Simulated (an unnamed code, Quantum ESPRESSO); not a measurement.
## TlBr (Pm-3m): Raman and infrared activity

Which lines does TlBr (Pm-3m) show in Raman and infrared spectra?

Program: Quantum ESPRESSO 8.0 development, patched. Level of theory: DFT LDA, scalar-relativistic, plane waves, PseudoDojo norm-conserving pseudopotentials. Results are calculated unless marked as measured.

**1. The starting structure**

The structure is cubic, space group Pm-3m (No. 221). Conventional cell: a = 3.980 Å, b = 3.980 Å, c = 3.980 Å, α = 90.00°, β = 90.00°, γ = 90.00°. Nearest to Tl lie 8 Br at 3.45 Å. Br has 8 Tl at 3.45 Å nearest. Farther neighbours and most contacts between anions are not listed.

Coordinates:

```cif
data_structure
_symmetry_space_group_name_H-M 'Pm-3m'
_symmetry_Int_Tables_number 221
_cell_length_a 3.9800
_cell_length_b 3.9800
_cell_length_c 3.9800
_cell_angle_alpha 90.000
_cell_angle_beta 90.000
_cell_angle_gamma 90.000
_cell_volume 63.04
loop_
_atom_site_label
_atom_site_type_symbol
_atom_site_symmetry_multiplicity
_atom_site_Wyckoff_symbol
_atom_site_fract_x
_atom_site_fract_y
_atom_site_fract_z
_atom_site_occupancy
Tl1 Tl 1 a 0.00000 0.00000 0.00000 1
Br1 Br 1 b 0.50000 0.50000 0.50000 1
```

**2. A first look**

Before anything dear is run, a loose run with smearing shows whether this is a metal and how far the cell is from rest.

Input file probe.in:

```
&CONTROL
  calculation = 'scf'
  prefix      = 'x'
  outdir      = './tmp'
  pseudo_dir  = './pseudo'
  tprnfor     = .true.
  tstress     = .true.
  verbosity   = 'high'
/
&SYSTEM
  ibrav       = 1
  celldm(1)   = 7.52110998
  nat         = 2
  ntyp        = 2
  ecutwfc     = 62.0
  occupations = 'smearing'
  smearing    = 'gaussian'
  degauss     = 0.01
/
&ELECTRONS
  conv_thr         = 1.0d-07
  mixing_beta      = 0.7
  electron_maxstep = 100
/
ATOMIC_SPECIES
 Tl    204.3800  Tl.upf
 Br     79.9040  Br.upf
ATOMIC_POSITIONS crystal
 Tl     0.000000000   0.000000000   0.000000000
 Br     0.500000000   0.500000000   0.500000000
K_POINTS automatic
 4 4 4 0 0 0
```

The run is started by

```bash
> OMP_NUM_THREADS=1 mpirun -n 2 pw.x -nk 2 -in probe.in > probe.out
```

Log:

```text
[banners, grids, parts of the stress and lines that vanish by symmetry left out]
Program PWSCF v.8.0dev
     bravais-lattice index     =            1
     lattice parameter (alat)  =       7.5211  a.u.
[...]
kinetic-energy cutoff     =      62.0000  Ry
     charge density cutoff     =     248.0000  Ry
     scf convergence threshold =      1.0E-07
[...]
Exchange-correlation= SLA-PW-NOGX-NOGC
                           (   1   4   0   0   0   0   0)
[...]
48 Sym. Ops., with inversion, found
[...]
(     0          1          0      )
                  (     0          0          1      )
[...]
(  0.0000000  1.0000000  0.0000000 )
                  (  0.0000000  0.0000000  1.0000000 )
[...]
(     0         -1          0      )
                  (     0          0          1      )
[...]
(  0.0000000 -1.0000000  0.0000000 )
[...]
(     0          0          1      )
                  (     1          0          0      )
[...]
( -1.0000000  0.0000000  0.0000000 )
                  (  0.0000000  1.0000000  0.0000000 )
[...]
number of k points=    10  Gaussian smearing, width (Ry)=  0.0100
[...]
End of self-consistent calculation
[...]
the Fermi energy is     5.7768 ev
!    total energy              =    -153.02000221 Ry
[...]
convergence has been achieved in   7 iterations
[...]
atom    1 type  1   force =     0.00000000    0.00000000    0.00000000
     atom    2 type  2   force =     0.00000000    0.00000000    0.00000000
[...]
Total force =     0.000000     Total SCF correction =     0.000000
[...]
total   stress  (Ry/bohr**3)                   (kbar)     P=      -26.43
[...]
XML data file, charge density, pseudopotentials, collected wavefunctions

   JOB DONE.
```

It took 3.7 s on 2 MPI ranks of Intel Xeon Platinum 8559C (Emerald Rapids), shared host.

This step gave:

- volume per atom: 31.52 Å³
- pressure: -2.643 GPa
- gap on the k-mesh: 1.665 eV

A gap of 1.7 eV opens on this mesh, so the crystal is taken as an insulator; the start stands at -2.6 GPa.

**3. Relaxation**

The relaxation runs at a cutoff a fifth above that of the response, since stress converges more slowly with the basis than frequencies do. Forces and stress are brought to rest with tight thresholds.

Input file relax.in:

```
&CONTROL
  calculation   = 'vc-relax'
  prefix        = 'x'
  outdir        = './tmp'
  pseudo_dir    = './pseudo'
  tprnfor       = .true.
  tstress       = .true.
  forc_conv_thr = 2.0d-05
  etot_conv_thr = 1.0d-07
  nstep         = 40
/
&SYSTEM
  ibrav       = 1
  celldm(1)   = 7.52110998
  nat         = 2
  ntyp        = 2
  ecutwfc     = 74
  occupations = 'fixed'
  nbnd        = 12
/
&ELECTRONS
  conv_thr         = 1.0d-11
  mixing_beta      = 0.7
  electron_maxstep = 100
/
&IONS
/
&CELL
  press_conv_thr = 0.2
/
ATOMIC_SPECIES
 Tl    204.3800  Tl.upf
 Br     79.9040  Br.upf
ATOMIC_POSITIONS crystal
 Tl     0.000000000   0.000000000   0.000000000
 Br     0.500000000   0.500000000   0.500000000
K_POINTS automatic
 6 6 6 0 0 0
```

The run is started by

```bash
> OMP_NUM_THREADS=1 mpirun -n 2 pw.x -nk 2 -in relax.in > relax.out
```

Log:

```text
[banners, grids, parts of the stress and lines that vanish by symmetry left out]
[banner, memory and clock lines left out]
Program PWSCF v.8.0dev

[...]
kinetic-energy cutoff     =      74.0000  Ry
     charge density cutoff     =     296.0000  Ry
     scf convergence threshold =      1.0E-11
[...]
energy convergence thresh.=      1.0E-07
     force convergence thresh. =      2.0E-05
     press convergence thresh. =      2.0E-01
     Exchange-correlation= SLA-PW-NOGX-NOGC
                           (   1   4   0   0   0   0   0)
[...]
48 Sym. Ops., with inversion, found
[...]
number of k points=    20
[...]
End of self-consistent calculation
[...]
highest occupied, lowest unoccupied level (ev):     4.9667    6.6413
!    total energy              =    -153.02104466 Ry
[...]
convergence has been achieved in  11 iterations
[...]
atom    1 type  1   force =     0.00000000    0.00000000    0.00000000
     atom    2 type  2   force =     0.00000000    0.00000000    0.00000000
     Total force =     0.000000     Total SCF correction =     0.000000
[...]
total   stress  (Ry/bohr**3)                   (kbar)     P=      -27.64
[...]
number of bfgs steps    =   0
[...]
CELL_PARAMETERS (alat=  7.52110998)
[...]
ATOMIC_POSITIONS (crystal)
Tl               0.0000000000        0.0000000000        0.0000000000
Br               0.5000000000        0.5000000000        0.5000000000
[...]
New effective cutoffs (rho, wfc):  298.71   74.70
[...]
End of self-consistent calculation
[...]
highest occupied, lowest unoccupied level (ev):     5.1623    6.8004
!    total energy              =    -153.02211173 Ry
[...]
convergence has been achieved in   8 iterations
[...]
atom    1 type  1   force =     0.00000000    0.00000000    0.00000000
     atom    2 type  2   force =     0.00000000    0.00000000    0.00000000
     Total force =     0.000000     Total SCF correction =     0.000000
[...]
total   stress  (Ry/bohr**3)                   (kbar)     P=      -24.93
[...]
number of bfgs steps    =   1
[...]
WARNING: bfgs curvature condition failed, Theta= 0.895
[...]
CELL_PARAMETERS (alat=  7.52110998)
[...]
ATOMIC_POSITIONS (crystal)
Tl               0.0000000000        0.0000000000        0.0000000000
Br               0.5000000000        0.5000000000        0.5000000000
[...]
New effective cutoffs (rho, wfc):  302.99   75.77
[...]
End of self-consistent calculation
[...]
highest occupied, lowest unoccupied level (ev):     5.4647    7.0459
!    total energy              =    -153.02347781 Ry
[...]
convergence has been achieved in   9 iterations
[...]
atom    1 type  1   force =     0.00000000    0.00000000    0.00000000
     atom    2 type  2   force =     0.00000000    0.00000000    0.00000000
     Total force =     0.000000     Total SCF correction =     0.000000
[...]
total   stress  (Ry/bohr**3)                   (kbar)     P=      -20.39
[...]
number of bfgs steps    =   2
[...]
CELL_PARAMETERS (alat=  7.52110998)
[...]
ATOMIC_POSITIONS (crystal)
[...]
New effective cutoffs (rho, wfc):  309.57   77.41
[...]
End of self-consistent calculation
[...]
atom    1 type  1   force =     0.00000000    0.00000000    0.00000000
     atom    2 type  2   force =     0.00000000    0.00000000    0.00000000
     Total force =     0.000000     Total SCF correction =     0.000000
[...]
total   stress  (Ry/bohr**3)                   (kbar)     P=        2.41
[...]
number of bfgs steps    =   4
[...]
CELL_PARAMETERS (alat=  7.52110998)
[...]
ATOMIC_POSITIONS (crystal)
[...]
New effective cutoffs (rho, wfc):  317.99   79.52
[...]
highest occupied, lowest unoccupied level (ev):     6.5577    7.9299
!    total energy              =    -153.02564078 Ry
[...]
convergence has been achieved in   9 iterations
[...]
atom    1 type  1   force =     0.00000000    0.00000000    0.00000000
     atom    2 type  2   force =     0.00000000    0.00000000    0.00000000
     Total force =     0.000000     Total SCF correction =     0.000000
[...]
total   stress  (Ry/bohr**3)                   (kbar)     P=       -0.21
[...]
number of bfgs steps    =   5
[...]
CELL_PARAMETERS (alat=  7.52110998)
[...]
ATOMIC_POSITIONS (crystal)
[...]
New effective cutoffs (rho, wfc):  318.11   79.55
[...]
highest occupied, lowest unoccupied level (ev):     6.5673    7.9376
!    total energy              =    -153.02564094 Ry
[...]
convergence has been achieved in   7 iterations
[...]
atom    1 type  1   force =     0.00000000    0.00000000    0.00000000
     atom    2 type  2   force =     0.00000000    0.00000000    0.00000000
     Total force =     0.000000     Total SCF correction =     0.000000
[...]
total   stress  (Ry/bohr**3)                   (kbar)     P=       -0.00
[...]
number of bfgs steps    =   6
[...]
small trust_radius: resetting bfgs history
[...]
CELL_PARAMETERS (alat=  7.52110998)
[...]
ATOMIC_POSITIONS (crystal)
[...]
New effective cutoffs (rho, wfc):  318.12   79.55
[...]
End of self-consistent calculation
[...]
highest occupied, lowest unoccupied level (ev):     6.5673    7.9376
!    total energy              =    -153.02564094 Ry
[...]
convergence has been achieved in   3 iterations
[...]
atom    1 type  1   force =     0.00000000    0.00000000    0.00000000
     atom    2 type  2   force =     0.00000000    0.00000000    0.00000000
     Total force =     0.000000     Total SCF correction =     0.000000
[...]
total   stress  (Ry/bohr**3)                   (kbar)     P=       -0.00
[...]
bfgs converged in   8 scf cycles and   7 bfgs steps
[...]
End of BFGS Geometry Optimization
     Final enthalpy           =    -153.0256409418 Ry
     File ./tmp/x.bfgs deleted, as requested
[...]
CELL_PARAMETERS (alat=  7.52110998)
[...]
ATOMIC_POSITIONS (crystal)
Tl               0.0000000000        0.0000000000        0.0000000000
Br               0.5000000000        0.5000000000        0.5000000000
[...]
Final scf calculation at the relaxed structure.
[...]
kinetic-energy cutoff     =      74.0000  Ry
     charge density cutoff     =     296.0000  Ry
     scf convergence threshold =      1.0E-13
[...]
press convergence thresh. =      2.0E-01
     Exchange-correlation= SLA-PW-NOGX-NOGC
                           (   1   4   0   0   0   0   0)
[...]
48 Sym. Ops., with inversion, found
[...]
number of k points=    20
[...]
End of self-consistent calculation
[...]
highest occupied, lowest unoccupied level (ev):     6.5673    7.9376
!    total energy              =    -153.02563737 Ry
[...]
convergence has been achieved in  12 iterations
[...]
atom    1 type  1   force =     0.00000000    0.00000000    0.00000000
     atom    2 type  2   force =     0.00000000    0.00000000    0.00000000
     Total force =     0.000000     Total SCF correction =     0.000000
[...]
total   stress  (Ry/bohr**3)                   (kbar)     P=        0.01
[...]
XML data file, charge density, pseudopotentials, collected wavefunctions
```

The job ended after 54 s (2 MPI ranks).

Step by step:

```
step  energy less that of the first step (eV)  largest force (eV/Å)  pressure (GPa)  volume (Å³)
   1                                   0.0000                0.0000           -2.76        63.04
   2                                  -0.0145                0.0000           -2.49        62.16
   3                                  -0.0331                0.0000           -2.04        60.85
   4                                  -0.0530                0.0000           -1.24        58.92
   5                                  -0.0622                0.0000            0.24        56.16
   6                                  -0.0625                0.0000           -0.02        56.60
   7                                  -0.0625                0.0000            0.00        56.56
   8                                  -0.0625                0.0000            0.00        56.56
   9                                  -0.0625                0.0000            0.00        56.56
```

```
conventional cell, symmetrised  before  after   change
                         a (Å)   3.980  3.839   -3.6 %
                         b (Å)   3.980  3.839   -3.6 %
                         c (Å)   3.980  3.839   -3.6 %
              volume (Å³/atom)   31.52  28.28  -10.3 %
```

Final coordinates:

```
CELL_PARAMETERS angstrom
3.83859 0.00000 0.00000
0.00000 3.83859 0.00000
0.00000 0.00000 3.83859
ATOMIC_POSITIONS crystal
Tl 0.00000 0.00000 0.00000
Br 0.50000 0.50000 0.50000
```

The last row of the table of steps is pw.x's closing run on a basis chosen anew for the final cell, so its energy can jump.

Numbers from this step:

- volume per atom: 28.28 Å³
- pressure: 0.001 GPa
- gap on the k-mesh: 1.370 eV

The volume changes by -10.3 % from the cell with which this run began.

**4. Self-consistent run for the response**

Perturbation theory inherits every error of the wavefunctions, so the threshold is set near the limit of the arithmetic. With a gap, occupations are fixed, which also allows the response to an electric field.

Input file scf.in:

```
&CONTROL
  calculation = 'scf'
  prefix      = 'x'
  outdir      = './tmp'
  pseudo_dir  = './pseudo'
  tprnfor     = .true.
  tstress     = .true.
/
&SYSTEM
  ibrav       = 1
  celldm(1)   = 7.25388383
  nat         = 2
  ntyp        = 2
  ecutwfc     = 62.0
  occupations = 'fixed'
  nbnd        = 12
/
&ELECTRONS
  conv_thr         = 1.0d-12
  mixing_beta      = 0.7
  electron_maxstep = 100
/
ATOMIC_SPECIES
 Tl    204.3800  Tl.upf
 Br     79.9040  Br.upf
ATOMIC_POSITIONS crystal
 Tl     0.000000000   0.000000000   0.000000000
 Br     0.500000000   0.500000000   0.500000000
K_POINTS automatic
 6 6 6 0 0 0
```

The run is started by

```bash
> OMP_NUM_THREADS=1 mpirun -n 2 pw.x -nk 2 -in scf.in > scf.out
```

Log:

```text
[banners, grids, parts of the stress and lines that vanish by symmetry left out]
[banner, memory and clock lines left out]
Program PWSCF v.8.0dev

[...]
kinetic-energy cutoff     =      62.0000  Ry
     charge density cutoff     =     248.0000  Ry
     scf convergence threshold =      1.0E-12
[...]
Exchange-correlation= SLA-PW-NOGX-NOGC
                           (   1   4   0   0   0   0   0)
[...]
48 Sym. Ops., with inversion, found
[...]
number of k points=    20
[...]
End of self-consistent calculation
[...]
highest occupied, lowest unoccupied level (ev):     6.5674    7.9376
!    total energy              =    -153.02559361 Ry
[...]
convergence has been achieved in  11 iterations
[...]
atom    1 type  1   force =     0.00000000    0.00000000    0.00000000
     atom    2 type  2   force =     0.00000000    0.00000000    0.00000000
     Total force =     0.000000     Total SCF correction =     0.000000
[...]
total   stress  (Ry/bohr**3)                   (kbar)     P=       -0.16
[...]
XML data file, charge density, pseudopotentials, collected wavefunctions
```

Elapsed: 7.2 s, on 2 MPI ranks.

Numbers from this step:

```yaml
pressure: -0.016 GPa
```

The cell stands at -0.016 GPa, close enough for phonons.

(Continued in part 2 of 3.)

[Host names and launcher messages were left out of these logs when they were recorded.]

[Logs are printed without paths, hosts, clocks, repeated set-up lines and the standing remarks that a program may print on its own settings, such as how far it seeks lower states.]

[Hosts, paths, dates, database ids (printed as entryN), source tags and the programs' standing remarks are cut or masked in the printed files.]
